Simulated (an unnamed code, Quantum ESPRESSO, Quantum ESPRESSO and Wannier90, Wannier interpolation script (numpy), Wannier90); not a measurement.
**Berry curvature and Hall response of VRu**

How large a transverse current does the Berry curvature of VRu drive, and how does it follow the filling?

Main program and level: Quantum ESPRESSO and Wannier90; PBE, plane waves, spinors with spin–orbit coupling; Wannier interpolation.

This is a report of a sequence of runs, with most program output left out.

### Step 1. The starting structure

The structure is cubic, space group Pm-3m (No. 221). The conventional cell has a = 2.990 Å, b = 2.990 Å, c = 2.990 Å, α = 90.00°, β = 90.00°, γ = 90.00°. Nearest to V lie 8 Ru at 2.59 Å. Nearest to Ru lie 8 V at 2.59 Å. Farther neighbours are not listed.

The cell is taken from the Crystallography Open Database. 

### Step 2. Self-consistent run

Anomalous and spin Hall currents need spin–orbit coupling here, so the states are spinors from the start. The run fixes the density and the energy scale for the windows of the Wannier step. With the coupling on, the direction of the moments lowers the symmetry and decides which components may be finite.

Starting order: parallel moments, majority spin along (0.00, 0.00, 1.00).

scf.in

```
&control
  calculation = 'scf', prefix = 'w', outdir = './tmp', pseudo_dir = './pseudo'
/
&system
  ibrav = 0, nat = 2, ntyp = 2
  ecutwfc = 57
  occupations = 'smearing', smearing = 'fd', degauss = 0.003675
  nbnd = 55
  noncolin = .true., lspinorb = .true.
  starting_magnetization(1) = 0.173, angle1(1) = 0.0000, angle2(1) = 0.0000
  starting_magnetization(2) = 0.141, angle1(2) = 0.0000, angle2(2) = 0.0000
/
&electrons
  conv_thr = 1e-09, mixing_beta = 0.4, mixing_mode = 'plain', electron_maxstep = 100
/
CELL_PARAMETERS angstrom
 2.99000000 0.00000000 0.00000000
 0.00000000 2.99000000 0.00000000
 0.00000000 0.00000000 2.99000000
ATOMIC_SPECIES
 V 1.0 V.upf
 Ru 1.0 Ru.upf
ATOMIC_POSITIONS crystal
 V 0.50000000 0.50000000 0.50000000
 Ru 0.00000000 0.00000000 0.00000000
K_POINTS automatic
 5 5 5 0 0 0
```

Launch:

```sh
OMP_NUM_THREADS=1 mpirun -n 2 pw.x -nk 2 -in scf.in > scf.out
```

The job ended after 26 s (2 MPI ranks of Arm Neoverse V2, shared host; 52 s of CPU time).

Numbers from this step:

```
Fermi energy           : 21.17 eV
magnetization          : 0, 0, 0.5 μB
absolute magnetization : 0.7 μB
```

Spin moment in the sphere by atom:

```
atom  x (μB)  y (μB)  z (μB)   size
  V1   0.000   0.000   0.538  0.538
 Ru2   0.000   0.000  -0.097  0.097
```

The largest moment ends at 0.54 μB, far under the largest typed one.

### Step 3. States along a path

A path that lies mostly off the mesh serves as the test of the interpolation.

bands.in

```
&control
  calculation = 'bands', prefix = 'w', outdir = './tmp', pseudo_dir = './pseudo', verbosity = 'low'
/
&system
  ibrav = 0, nat = 2, ntyp = 2
  ecutwfc = 57
  occupations = 'smearing', smearing = 'fd', degauss = 0.003675
  nbnd = 55
  noncolin = .true., lspinorb = .true.
  starting_magnetization(1) = 0.173, angle1(1) = 0.0000, angle2(1) = 0.0000
  starting_magnetization(2) = 0.141, angle1(2) = 0.0000, angle2(2) = 0.0000
/
&electrons
  conv_thr = 1e-09, mixing_beta = 0.4, mixing_mode = 'plain', electron_maxstep = 100, diago_full_acc = .true.
/
CELL_PARAMETERS angstrom
 2.99000000 0.00000000 0.00000000
 0.00000000 2.99000000 0.00000000
 0.00000000 0.00000000 2.99000000
ATOMIC_SPECIES
 V 1.0 V.upf
 Ru 1.0 Ru.upf
ATOMIC_POSITIONS crystal
 V 0.50000000 0.50000000 0.50000000
 Ru 0.00000000 0.00000000 0.00000000
K_POINTS crystal_b
6
 0.00000000 0.00000000 0.00000000 10
 0.00000000 0.50000000 0.00000000 10
 0.50000000 0.50000000 0.00000000 10
 0.00000000 0.00000000 0.00000000 10
 0.50000000 0.50000000 0.50000000 10
 0.00000000 0.50000000 0.00000000 10
```

Launch:

```sh
OMP_NUM_THREADS=1 mpirun -n 2 pw.x -nk 2 -in bands.in > bands.out
```

Elapsed: 15 s, on 2 MPI ranks.

The run ended with an error.

### Step 4. States on the Wannier mesh

This interface needs every point of a uniform mesh, without symmetry, and many empty states for the outer window.

nscf.in

```
&control
  calculation = 'nscf', prefix = 'w', outdir = './tmp', pseudo_dir = './pseudo', verbosity = 'low'
/
&system
  ibrav = 0, nat = 2, ntyp = 2
  ecutwfc = 57
  occupations = 'smearing', smearing = 'fd', degauss = 0.003675
  nbnd = 90
  noncolin = .true., lspinorb = .true.
  starting_magnetization(1) = 0.173, angle1(1) = 0.0000, angle2(1) = 0.0000
  starting_magnetization(2) = 0.141, angle1(2) = 0.0000, angle2(2) = 0.0000
  nosym = .true., noinv = .true.
/
&electrons
  conv_thr = 1e-09, mixing_beta = 0.4, mixing_mode = 'plain', electron_maxstep = 100, diago_full_acc = .true.
/
CELL_PARAMETERS angstrom
 2.99000000 0.00000000 0.00000000
 0.00000000 2.99000000 0.00000000
 0.00000000 0.00000000 2.99000000
ATOMIC_SPECIES
 V 1.0 V.upf
 Ru 1.0 Ru.upf
ATOMIC_POSITIONS crystal
 V 0.50000000 0.50000000 0.50000000
 Ru 0.00000000 0.00000000 0.00000000
K_POINTS crystal
125
 0.0000000000 0.0000000000 0.0000000000 0.00800000
 0.0000000000 0.0000000000 0.2000000000 0.00800000
 0.0000000000 0.0000000000 0.4000000000 0.00800000
 ... (the rest of the uniform mesh)
```

Launch:

```sh
OMP_NUM_THREADS=1 mpirun -n 2 pw.x -nk 2 -in nscf.in > nscf.out
```

Elapsed: 3.1 min, on 2 MPI ranks; 6.2 min of CPU time.

### Step 5. Overlaps, projections and spin matrices

Overlaps between neighbouring points give spreads and the position operator; the spin matrices serve the spin current.

pw2wan.in

```
&inputpp
  outdir = './tmp', prefix = 'w', seedname = 'w'
  write_mmn = .true., write_amn = .true., write_spn = .true., spn_formatted = .true.
/
```

Launch:

```sh
OMP_NUM_THREADS=1 mpirun -n 2 pw2wannier90.x -in pw2wan.in > pw2wannier90.out
```

Wall time 38 s (2 MPI ranks).

### Step 6. Wannier90

The subspace is chosen for smoothness across the zone with the frozen states kept; with no localisation steps the functions are the projections of the trial orbitals on that subspace.

w.win

```
num_wann = 36
num_bands = 74
exclude_bands = 1-16
dis_win_max = 68.02
dis_froz_max = 24.17
dis_num_iter = 100
dis_conv_tol = 1e-7
dis_mix_ratio = 0.8
num_iter = 0
conv_tol = 1e-6
conv_window = 4
num_print_cycles = 50
guiding_centres = true
spinors = true
spn_formatted = true
write_u_matrices = true
begin projections
f=0.500000,0.500000,0.500000:s;p;d
f=0.000000,0.000000,0.000000:s;p;d
end projections
begin unit_cell_cart
ang
 2.99000000 0.00000000 0.00000000
 0.00000000 2.99000000 0.00000000
 0.00000000 0.00000000 2.99000000
end unit_cell_cart
begin atoms_frac
V 0.50000000 0.50000000 0.50000000
Ru 0.00000000 0.00000000 0.00000000
end atoms_frac
mp_grid = 5 5 5
begin kpoints
 0.0000000000 0.0000000000 0.0000000000
 0.0000000000 0.0000000000 0.2000000000
 0.0000000000 0.0000000000 0.4000000000
 ... (the rest of the uniform mesh)
end kpoints
```

Launch:

```sh
OMP_NUM_THREADS=1 mpirun -n 2 wannier90.x w > wannier90.out
```

This step gave:

```yaml
gauge_invariant_spread: 26.14 Å²
diagonal_spread: 7.07e-5 Å²
off_diagonal_spread: 19.20 Å²
total_spread: 45.33 Å²
```

### Step 7. Hall conductivity by postw90

postw90 sums the same curvature point by point at zero temperature, here on a coarse mesh as a check of size and sign.

w.win

```
(the same file with)
berry = true
berry_task = ahc
berry_kmesh = 15 15 15
fermi_energy_min = 20.1651
fermi_energy_max = 22.1651
fermi_energy_step = 0.1
```

Launch:

```sh
OMP_NUM_THREADS=1 mpirun -n 2 postw90.x w > ahc.out
```

T = 0 K, mesh [15, 15, 15]. Table of anomalous Hall conductivity, xy by shift of the Fermi energy, zero at the Fermi energy typed for the model:

```
shift of the Fermi energy (eV)  anomalous Hall conductivity, xy (S/cm)
                        -1.000                                    68.5
                        -0.900                                    23.6
                        -0.800                                    -377
                        -0.700                                    -379
                        -0.600                                     8.7
                        -0.500                                     127
                        -0.400                                      90
                        -0.300                                    -103
                        -0.200                                    -101
                        -0.100                                    -161
                         0.000                                   -24.8
                         0.100                                     134
                         0.200                                   -22.6
                         0.300                                     446
                         0.400                                   -8460
                         0.500                                    2584
                         0.600                                    2329
                         0.700                                    1260
                         0.800                                     915
                         0.900                                    -214
                         1.000                                   61189
```

The scan is centred on the Fermi energy typed for the model. At zero temperature and on this coarse mesh it is a rough check.

### Step 8. Sums over the zone

The Berry curvature peaks sharply where spin–orbit coupling splits states near the Fermi energy, so the sum is repeated on finer meshes, and a temperature smooths the occupation step.

A script takes Wannier90's subspace and gauge as they are, with no iterations of its own, and reads the exact spin matrices. Pairs of states closer than 0.02 eV are damped in the spin and orbital sums (the key broadening serves the optics alone). Meshes are rounded to multiples of the Wannier mesh, and the results are averaged over the point group, which imposes its zeros and equalities. The key l_leaves_out drops the listed p shells from the orbital operator. Vectors are given as (σ_yz, σ_zx, σ_xy). The axis is that of the majority spin, which the programs print as a positive magnetization (up less down electrons); the magnetic moment of electrons points against their spin, so papers that count along it give the other sign.

berry.in

```
seed = w
model = wannier90
reduce_mesh = true
fermi_energy = 21.16508
temperature = 200
threads = 2
electrons = 13
moments = 0.000 0.000 0.538  -0.000 -0.000 -0.097
meshes = 20 20 20  40 40 40  60 60 60
outer_window = 12.9 68.02
frozen_window = 12.9 24.17
l_leaves_out = 2 5  # p shells of the metals
broadening = 0.1
plane = -0.5 -0.0 -0.5  1 0 0  0 0 1
plane_points = 61
node_window = 0.2
node_mesh = 14
```

Launch:

```sh
python berry.py berry.in
```

Run time: 82 s. Hardware: 2 threads; peak memory 0.6 GiB; 2.4 min of CPU time.

The model could not be held against a path, so its sums are not taken as properties.

Numbers from this step:

- least singular value of the projections: 0.1138

### Step 9. Spin Hall conductivity by postw90

postw90 gives one component by its own formula, as a check of size and sign.

w.win

```
(the same file with)
berry = true
berry_task = shc
shc_method = qiao
berry_kmesh = 15 15 15
shc_alpha = 1
shc_beta = 2
shc_gamma = 3
kubo_adpt_smr = false
kubo_smr_fixed_en_width = 0.02
fermi_energy_min = 20.1651
fermi_energy_max = 22.1651
fermi_energy_step = 0.1
```

Launch:

```sh
OMP_NUM_THREADS=1 mpirun -n 2 postw90.x w > shc.out
```

T = 0 K, mesh [15, 15, 15]. The spin Hall conductivity, z:xy by shift of the Fermi energy, zero at the Fermi energy typed for the model:

```
shift of the Fermi energy (eV)  spin Hall conductivity, z:xy ((hbar/e) S/cm)
                        -1.000                                         -24.7
                        -0.900                                             3
                        -0.800                                            18
                        -0.700                                          37.6
                        -0.600                                          10.9
                        -0.500                                         -53.2
                        -0.400                                          -127
                        -0.300                                           -56
                        -0.200                                          30.7
                        -0.100                                          37.9
                         0.000                                          24.9
                         0.100                                         -57.2
                         0.200                                         -31.6
                         0.300                                          16.5
                         0.400                                          2780
                         0.500                                          -481
                         0.600                                           528
                         0.700                                           184
                         0.800                                          -493
                         0.900                                          50.9
                         1.000                                         -6941
```

The scan is centred on the Fermi energy typed for the model. At zero temperature and on this coarse mesh it is a rough check.

### Step 10. Outcome

| Quantity | Value |
| --- | --- |
| Hall conductivities | none obtained |

No Hall value is taken from this chain: the model could not be checked on a path, as told above.

[Logs and program files are shortened in this print: banners, set-up blocks, solver, clock and traceback lines can be left out without a mark of their own.]

[Logs are printed without paths, hosts, clocks, repeated set-up lines and the standing remarks that a program may print on its own settings, such as how far it seeks lower states.]

[Hosts, paths, dates, database ids (printed as entryN), source tags and the programs' standing remarks are cut or masked in the printed files.]

[Where a cell is said to come from a database of computed structures, the database is the Materials Project.]

[Lattice constants of own cells that a recipe calls measured were typed without a cited source.]

[This study's Quantum ESPRESSO runs used version 7.5.]
